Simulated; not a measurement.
**Moving the knobs of a GW run on BaWO4 (I4_1/a)**

Aim: change settings of a G0W0 run on BaWO4 (I4_1/a) and see what moves.

Method: G0W0 on r2SCAN, plane waves, PAW, in the unnamed code.

In doubt: masses and optical values from hybrid runs of this build are listed as unsure (step 3), which bears on the screening that GW takes from such a start.

### 1. The structure

It takes space group I4_1/a (No. 88, tetragonal). The conventional cell has a = 5.667 Å, b = 5.667 Å, c = 12.739 Å, α = 90.00°, β = 90.00°, γ = 90.00°. Nearest to Ba lie 8 O at 2.76 to 2.80 Å. Nearest to W lie 4 O at 1.79 Å. Nearest to O lie 1 W at 1.79 Å and 2 Ba at 2.76 to 2.80 Å. Farther neighbours and most contacts between anions are not listed.

The cell and positions are those that the Materials Project relaxed with its own functionals (PBE, PBE+U or r2SCAN), kept fixed. Spin-orbit coupling is left out unless a step names it. The default PAW set here is soft_2. Its files were made with PBE.

### 2. The base run: 4×4×4 mesh, 478 empty bands, screening to 102 eV

G0W0 replaces the xc potential by the self-energy, built once from these orbitals. Only a window of levels is corrected, while the sums run over the empty bands that the input names.

The input, input.yaml:

```yaml
crystal:
  lattice:
    - [-2.833365905, 2.833365905, 6.36926687]
    - [2.833365905, -2.833365905, 6.36926687]
    - [2.833365905, 2.833365905, -6.36926687]
  atoms:
    - { symbol: Ba, position: [0.25, 0.75, 0.5] }
    - { symbol: Ba, position: [0.5, 0.5, 0.0] }
    - { symbol: W, position: [0.75, 0.25, 0.5] }
    - { symbol: W, position: [0.0, 0.0, 0.0] }
    - { symbol: O, position: [0.15214477, 0.04689186, 0.35623995] }
    - { symbol: O, position: [0.69065191, 0.79590482, 0.64376005] }
    - { symbol: O, position: [0.05934809, 0.45409518, 0.85623995] }
    - { symbol: O, position: [0.54590482, 0.40214477, 0.60525291] }
    - { symbol: O, position: [0.20409518, 0.84785523, 0.89474709] }
    - { symbol: O, position: [0.95310814, 0.30934809, 0.10525291] }
    - { symbol: O, position: [0.79689186, 0.94065191, 0.39474709] }
    - { symbol: O, position: [0.59785523, 0.20310814, 0.14376005] }
kpoints:
  mp_grid: { grid: [4, 4, 4] }
hamiltonian:
  xc: r2scan
scf:
  occupations: { method: fixed }
gw:
  n_empty_bands: 478
  ecut_chi: 102
  qp_bands: [v4, c4]
  qp_kpoints: band_edges
  screening: { model: contour_deformation }
```

The run is started by

```
$ dft run input.yaml --threads 3 --pin off --max-ram 92160MiB --backend cuda --events-out ev --progress --plain --runs-dir out --devices 1 --max-vram 13GiB
```

Numbers of over 12 decimals in the logs are rounded to 6 here.

What it wrote:

```text
GPUs: using 1 of 1 available (devices: 1).
Engine: dft, x86_64-unknown-linux-gnu
Pseudopotentials: kind: paw
Pseudopotential: Ba, paw, valence charge 10, recommended cutoff 500 eV (meta_gga), Ba.paw
Pseudopotential: W, paw, valence charge 14, recommended cutoff 500 eV (meta_gga), W.paw
Pseudopotential: O, paw, valence charge 6, recommended cutoff 500 eV (meta_gga), O.paw
Functional definition: r2SCAN
  parameter k0 = 0.174
  parameter k1 = 0.065
  parameter a1 = 4.9479
  exchange = r2scan_x(k0 = k0, k1 = k1, a1 = a1)
  correlation = r2scan_c
device memory: the entry about to start is reckoned to put 4.1 GiB on a device that reports 26.8 GiB free (of which the cap on the GPU budget leaves the run 13.0 GiB)
GPU FFT provider: cuFFT
GPU libraries: cuBLAS 13.8.2, cuFFT 12.4.0, cuSOLVER 12.3.4
Crystal: 12 atoms, lattice volume = 204.529 Å³
Basis set: ecut = 500 eV, 5199 PW (Γ), exchange–correlation on 240×240×240 points (64 copies of the dense FFT grid, shifted against one another)
Bands: 60, of which v1, the nominal top of the filled ones, is band 48 counted from 1 (47 counted from 0)
Symmetry: 8 space group operations
Space group: I41/a (ITA 88), of the structure as read, at distance tolerance 5.9e-5 Å
k-points: 14 of 64
Non-local potential: Ba, projectors of the file, l = 0: 3, l = 1: 2, l = 2: 2, l = 3: 2
Non-local potential: W, projectors of the file, l = 0: 3, l = 1: 2, l = 2: 2, l = 3: 1
Non-local potential: O, projectors of the file, l = 0: 2, l = 1: 2, l = 2: 1
PAW form: soft (Blöchl's): semilocal exchange-correlation on the pseudo side does not see the compensation charge
PAW frozen core: Ba, regenerated for the run's functional (the file was generated under x = pbe(κ = 0.804, μ = 0.219515), c = pbe(β = 0.066725))
PAW frozen core: W, regenerated for the run's functional (the file was generated under x = pbe(κ = 0.804, μ = 0.219515), c = pbe(β = 0.066725))
PAW frozen core: O, regenerated for the run's functional (the file was generated under x = pbe(κ = 0.804, μ = 0.219515), c = pbe(β = 0.066725))
PAW one-centre angular grid: Ba, 302 points (default); XC on 160 Gauss nodes
PAW one-centre angular grid: W, 590 points (default); XC on 160 Gauss nodes
PAW one-centre angular grid: O, 302 points (default); XC on 160 Gauss nodes
Initial density: superposition of atomic densities (neutral atoms: chi_scale 0, normalization atom), corrected by the library's trained network
Initial wavefunctions: pseudopotential atomic-orbital guess
GPU buffer pool allocated for 216000 grid points (all kernels)
GPU transforms: local potential and band sums: pruned to the plane-wave sphere, on 60×60×60
Functional: x = r2scan, c = r2scan; τ floored in thin density (d = 2e-4 eV/Å³)
[...]
device memory: the entry about to start is reckoned to put 0.8 GiB on a device that reports 47.6 GiB free (of which the cap on the GPU budget leaves the run 13.0 GiB)
NSCF: frozen V_eff on 1 k-points
SCF converged after 7 iterations
Free energy (F): -37285.866444 eV
Harris-Foulkes:  -37285.866444 eV  (|F-HF|=2.91e-8)
Internal energy: -37285.866444 eV  (E = F + TS)
E sigma→0 (E₀):  -37285.866444 eV
Fermi energy:    5.400793 eV
--- Per-component energies (eV) ---
  E_band       = -822.170147
  E_kinetic    = 2635.363613
  E_local      = -6734.877094  (includes V_loc(G=0)·N_el)
  E_nonlocal   = 489.960821
  E_hartree    = 2487.554916
  E_xc         = -1396.345416
  E_vxc        = -1657.812655  (∫ρ·V_xc dr)
  E_paw        = -28965.984550  (= ΣΔE_a)
  E_vpaw       = -627.584516  (= ΣTr[D̂ρ^β])
  E_aug_tail   = 0.008006  (compensation charges beyond the density's cutoff)
  E_vtau       = 97.648227  (kinetic-family band-sum trace: ∫τ·v_τ [+ j·A + Jᵃ·Aᵃ] dr)
  E_ewald      = -5800.256147
  E_core_change = -1.290593  (= ΣΔE_core)
  E_smearing   = -0.000000  (= −TS)
  E_closure    = 0.000000  (closes the sum)
  Σ components = -37285.866444   (vs F -37285.866444, Δ=0.00e0)
--- Band table (eV; the first three rows and the last of 14) ---
  k-point 0: bands = [... 44 lower, 4.9325, 5.1585, 5.4008, 5.4008, 10.5816, 10.7838, 10.9734, 11.1209, ... 8 higher]
  k-point 1: bands = [... 44 lower, 5.0458, 5.0494, 5.1013, 5.3092, 10.7159, 10.8755, 10.9096, 11.2001, ... 8 higher]
  k-point 2: bands = [... 44 lower, 5.0658, 5.0658, 5.1513, 5.1513, 10.6899, 10.6899, 11.1166, 11.1166, ... 8 higher]
  k-point 13: bands = [... 44 lower, 5.1399, 5.1399, 5.2997, 5.2997, 10.5588, 10.5588, 10.8363, 10.8363, ... 8 higher]
--- G₀W₀: contour deformation, 6 samples at zero and on the imaginary axis and 0 off it, 64 q-points, 478 empty bands' worth ---
  eigenvalues of the whole cell's RPA ε∞ on this k-mesh (on a slab, of 1 + 4πα/V) = 3.0506, 3.0521, 3.0521; static W/v taken at q = 0 is 0.327687
  gw.qp_kpoints: band_edges: 14 of 14 stored k-points solved, in 1 pass; an edge of the gap read off the rows below is read off those points alone
    ik  band        ε_KS         Σx   Σc(E_QP)       V_xc       Z   E_QP_lin       E_QP  E_QP is
     0    45      4.9325   -25.1298     4.1616   -20.4370  0.7680     4.3979     4.4013  root
     0    46      5.1585   -25.3120     4.2365   -20.5867  0.7659     4.6669     4.6697  root
     0    47      5.4008   -25.6430     4.2175   -20.9717  0.7667     4.9446     4.9470  root
     0    48      5.4008   -25.6430     4.2175   -20.9717  0.7667     4.9446     4.9470  root
     0    49     10.5816   -14.9012    -3.9527   -20.3659  0.8131    12.1142    12.0935  root
     0    50     10.7838   -15.0018    -3.9172   -20.4572  0.8135    12.3433    12.3219  root
     0    51     10.9734   -15.7189    -3.8371   -21.2128  0.8041    12.6567    12.6302  root
     0    52     11.1209   -16.2398    -3.8479   -21.7803  0.8040    12.8412    12.8134  root
[...]
13    49     10.5588   -14.1498    -3.8439   -19.4473  0.8178    12.0305    12.0124  root
    13    50     10.5588   -14.1498    -3.8439   -19.4473  0.8178    12.0305    12.0124  root
    13    51     10.8363   -15.3988    -3.9087   -20.8881  0.8101    12.4400    12.4168  root
    13    52     10.8363   -15.3988    -3.9087   -20.8881  0.8101    12.4400    12.4168  root
```

It took 2.6 min on 1 × NVIDIA H100 80GB HBM3 (shared by 6 runs) with 3 threads of AMD EPYC 7R13 (Zen 3), shared host; peak memory 2.8 GiB.

Numbers from this step:

| Item | Value |
| --- | --- |
| bands summed | 526 |
| RPA ε∞ on this mesh (eigenvalues) | 3.051, 3.052, 3.052 |
| plane waves in the screening matrix | 471 |
| q-points in the mesh | 64 |
| G0W0 gap on the mesh | 7.065 eV |
| k of the valence top | 0, 0, 0 |
| k of the conduction bottom | -0.5, -0.5, -0.5 |
| starting gap on the mesh | 5.158 eV |
| Z at the valence top | 0.7667 |
| Z at the conduction bottom | 0.8178 |
| least direct G0W0 gap on the computed points | 7.146 eV |

The gap on the mesh goes from 5.16 eV to 7.07 eV, a correction of +1.91 eV. Between the two edge states, bare exchange in place of the xc potential would open the gap by 9.97 eV, and correlation takes back 8.06 eV.

### 3. Variant: starting point

This step: G0W0 on Hartree-Fock, plane waves, PAW.

input.yaml: that of step 2 with these lines changed.

```diff
@@ -21,3 +21,3 @@
 hamiltonian:
-  xc: r2scan
+  xc: hf
 scf:
@@ -25,4 +25,4 @@
 gw:
-  n_empty_bands: 478
-  ecut_chi: 102
+  n_empty_bands: 464
+  ecut_chi: 100
   qp_bands: [v4, c4]
```

What it wrote:

```text
GPUs: using 1 of 1 available (devices: 1).
[...]
davidson cushion auto → on  (no smearing: the cushion is to keep the highest requested band from converging to the state above it; pin scf.eigensolver.cushion to override)
[...]
GPU FFT provider: cuFFT
GPU libraries: cuBLAS 13.8.2, cuFFT 12.4.0, cuSOLVER 12.3.4
Crystal: 12 atoms, lattice volume = 204.529 Å³
Basis set: ecut = 420 eV, 4045 PW (Γ)
Bands: 60, of which v1, the nominal top of the filled ones, is band 48 counted from 1 (47 counted from 0)
[... 1 set-up line as in the run before ...]
[...]
k-points: 14 of 64
[...]
GPU buffer pool allocated for 157464 grid points (all kernels)
[...]
SCF iter   1: F=—  HF=-36751.883050 eV  |F-HF|=—  |Δ(HF+E_count)|=         —  Δρ=2.25e-2  dr2=1.56e0  ethr=1.77e-3  ⟨swp⟩=10.1  Hψ=4470  notcnv=0
[...]
SCF iter   4: F=-36751.536297 eV  HF=-36751.537973 eV  |F-HF|=1.68e-3  |Δ(HF+E_count)|=   1.88e-2  Δρ=1.22e-3  dr2=2.08e-3  ethr=1.15e-4  ⟨swp⟩=3.0  Hψ=2143  notcnv=0
SCF 1 stopped early in 4 iterations: F = -36751.536297 eV  dr2 = 2.08e-3
[...]
GPU FFT provider: cuFFT
GPU libraries: cuBLAS 13.8.2, cuFFT 12.4.0, cuSOLVER 12.3.4
[...]
GPU buffer pool allocated for 157464 grid points (all kernels)
[...]
Frozen-core exchange: fock
[...]
Internal energy: -36767.234470 eV  (E = F + TS)
E sigma→0 (E₀):  -36767.234470 eV
Fermi energy:    0.773350 eV
[...]
--- Band table (eV; the first three rows and the last of 14) ---
  k-point 0: bands = [... 44 lower, 0.2902, 0.4655, 0.7733, 0.7733, 15.4481, 15.6580, 15.7343, 16.1239, ... 2 higher]
  k-point 1: bands = [... 44 lower, 0.3337, 0.3620, 0.4052, 0.6659, 15.5997, 15.8173, 15.8363, 16.2158, ... 2 higher]
  k-point 2: bands = [... 44 lower, 0.4003, 0.4003, 0.4744, 0.4744, 15.5654, 15.5654, 16.1191, 16.1191, ... 2 higher]
  k-point 13: bands = [... 44 lower, 0.4849, 0.4849, 0.6245, 0.6245, 15.3465, 15.3465, 15.7642, 15.7642, ... 2 higher]
  guard bands above this table: 6 of the run's 60 bands. The solve was not asked for them (output.publish_guard_bands: true or output.eigenvalues: true publishes all)
[...]
0    45      0.2902   -25.3782     2.7952   -25.3733  0.8818     3.0599     3.0806  root
     0    46      0.4655   -25.5029     2.8894   -25.4984  0.8796     3.3279     3.3503  root
     0    47      0.7733   -25.7261     2.8655   -25.7210  0.8803     3.6121     3.6338  root
     0    48      0.7733   -25.7261     2.8655   -25.7210  0.8803     3.6121     3.6338  root
     0    49     15.4481   -12.9906    -2.8702   -12.9960  0.9071    12.5994    12.5833  root
     0    50     15.6580   -13.0971    -2.8404   -13.1016  0.9074    12.8377    12.8221  root
     0    51     15.7343    -6.8955    -2.6668    -6.9012  0.9210    13.0855    13.0732  root
     0    52     16.1239   -14.5110    -2.7791   -14.5157  0.9027    13.3650    13.3496  root
[...]
13    49     15.3465   -11.8902    -2.8021   -11.8957  0.9103    12.5646    12.5499  root
    13    50     15.3465   -11.8902    -2.8021   -11.8957  0.9103    12.5646    12.5499  root
    13    51     15.7642   -13.5500    -2.8391   -13.5548  0.9056    12.9458    12.9299  root
    13    52     15.7642   -13.5500    -2.8391   -13.5548  0.9056    12.9458    12.9299  root
[key lines of the parts left out:]
Free energy (F): -36767.234470 eV
```

It took 3.2 min on 1 × NVIDIA H100 80GB HBM3 (shared by 6 runs) with 3 threads; peak memory 3.1 GiB; 4 min of CPU time.

The G0W0 gap on the mesh is 8.916 eV.

Against the base:

| setting | base | variant |
| --- | --- | --- |
| start | r2SCAN | Hartree-Fock |
| empty bands | 478 | 464 |
| screening cutoff (eV) | 102 | 100 |

```csv
quantity,variant,base
starting gap on the mesh,14.573,5.158
G0W0 gap on the mesh,8.916,7.065
least direct G0W0 gap on the computed points,8.950,7.146
Z at the valence top,0.880,0.767
Z at the conduction bottom,0.910,0.818
```

### 4. Variant: other PAW set

This step: G0W0 on r2SCAN, plane waves, PAW.

input.yaml: that of step 3 with these lines changed.

```diff
@@ -21,3 +21,4 @@
 hamiltonian:
-  xc: hf
+  xc: r2scan
+  pseudopotentials: { kind: paw, source: jth }
 scf:
```

What it wrote:

```text
Warning: <dir> the checks of this Ba dataset prove no rule for summing its radial tables, as where they were carried onto another mesh than they were made on, and Gregory's rule is taken, under which a leading mesh point left out moves its sums only by what lay on the interval it spanned. That does not make them correct, and they differ from Quantum ESPRESSO's on this file; a re-export a fraction of a mesh step off can move them. hamiltonian.pseudopotentials.radial_quadrature: simpson_from_first_knot sums it by `pw.x`'s rule; on a PAW file no value gives `pw.x`'s numbers. What more to know: hamiltonian.pseudopotentials.radial_quadrature, in the input reference
Warning: <dir> the checks of this W dataset prove no rule for summing its radial tables, as where they were carried onto another mesh than they were made on, and Gregory's rule is taken, under which a leading mesh point left out moves its sums only by what lay on the interval it spanned. That does not make them correct, and they differ from Quantum ESPRESSO's on this file; a re-export a fraction of a mesh step off can move them. hamiltonian.pseudopotentials.radial_quadrature: simpson_from_first_knot sums it by `pw.x`'s rule; on a PAW file no value gives `pw.x`'s numbers. What more to know: hamiltonian.pseudopotentials.radial_quadrature, in the input reference
[...]
G₀W₀ screening: q 1/14
[... further progress lines ...]
[...]
SCF converged after 10 iterations
Free energy (F): -37174.270811 eV
[...]
Internal energy: -37174.270811 eV  (E = F + TS)
E sigma→0 (E₀):  -37174.270811 eV
Fermi energy:    5.334767 eV
[...]
--- Band table (eV; the first three rows and the last of 14) ---
  k-point 0: bands = [... 44 lower, 4.8597, 5.0926, 5.3348, 5.3348, 10.5024, 10.7110, 10.9224, 11.0574, ... 8 higher]
  k-point 1: bands = [... 44 lower, 4.9787, 4.9836, 5.0365, 5.2443, 10.6418, 10.8179, 10.8408, 11.1392, ... 8 higher]
  k-point 2: bands = [... 44 lower, 5.0046, 5.0046, 5.0832, 5.0832, 10.6155, 10.6155, 11.0558, 11.0558, ... 8 higher]
  k-point 13: bands = [... 44 lower, 5.0752, 5.0752, 5.2308, 5.2308, 10.4818, 10.4818, 10.7631, 10.7631, ... 8 higher]
[...]
0    45      4.8597   -25.0884     4.1840   -20.4001  0.7683     4.3523     4.3554  root
     0    46      5.0926   -25.2638     4.2561   -20.5505  0.7662     4.6331     4.6355  root
     0    47      5.3348   -25.6211     4.2422   -20.9537  0.7671     4.9075     4.9096  root
     0    48      5.3348   -25.6211     4.2422   -20.9537  0.7671     4.9075     4.9096  root
     0    49     10.5024   -14.8081    -3.7836   -20.2596  0.8147    12.1960    12.1703  root
     0    50     10.7110   -14.9347    -3.7459   -20.3766  0.8151    12.4335    12.4069  root
     0    51     10.9224   -15.5770    -3.6689   -21.0316  0.8054    12.7397    12.7081  root
     0    52     11.0574   -16.1807    -3.6770   -21.7049  0.8053    12.9385    12.9046  root
[...]
13    49     10.4818   -14.0405    -3.6882   -19.3255  0.8196    12.1008    12.0786  root
    13    50     10.4818   -14.0405    -3.6882   -19.3255  0.8196    12.1008    12.0786  root
    13    51     10.7631   -15.3176    -3.7387   -20.7924  0.8116    12.5277    12.4991  root
    13    52     10.7631   -15.3176    -3.7387   -20.7924  0.8116    12.5277    12.4991  root
```

Elapsed: 2.7 min, on 1 × NVIDIA H100 80GB HBM3 (shared by 6 runs) with 3 threads; peak memory 7.3 GiB.

The G0W0 gap on the mesh is 7.169 eV.

Against the base:

| setting | base | variant |
| --- | --- | --- |
| files | default PAW | JTH PAW |
| empty bands | 478 | 464 |
| screening cutoff (eV) | 102 | 100 |

```
                                    quantity  variant   base
                    starting gap on the mesh    5.147  5.158
                        G0W0 gap on the mesh    7.169  7.065
least direct G0W0 gap on the computed points    7.261  7.146
                        Z at the valence top    0.767  0.767
                  Z at the conduction bottom    0.820  0.818
```

### 5. Results

```json
{"base": "7.07 eV, 2.6 min", "starting point": "8.92 eV, 3.2 min", "other PAW set": "7.17 eV, 2.7 min"}
```

Starting point: the gap moves by +1.85 eV (the plane-wave cutoff goes from 500 to 420 eV). The variant differs from the base in start, empty bands and screening cutoff together, so the change can't be laid to one of them. Other PAW set: the gap moves by +0.10 eV (the plane-wave cutoff goes from 500 to 1380 eV). The variant differs from the base in files, empty bands and screening cutoff together, so the change can't be laid to one of them. All runs here use a coarse mesh and modest cutoffs; they test settings and are not final values. The many-body steps are scalar-relativistic: spin-orbit coupling is not in them.

[Paths, hosts, dates, memory and timing lines, banners, echoed tables and standing remarks are left out of the program output.]

[Logs are printed without paths, hosts, clocks, repeated set-up lines and the standing remarks that a program may print on its own settings, such as how far it seeks lower states.]

[Runs of the session that timed out or met a known fault of the program may be left out.]

[Cells called generated may have been cut or substituted from an entry of the Crystallography Open Database or the Materials Project.]

[Hosts, paths, dates, database ids (printed as entryN), source tags and the programs' standing remarks are cut or masked in the printed files.]
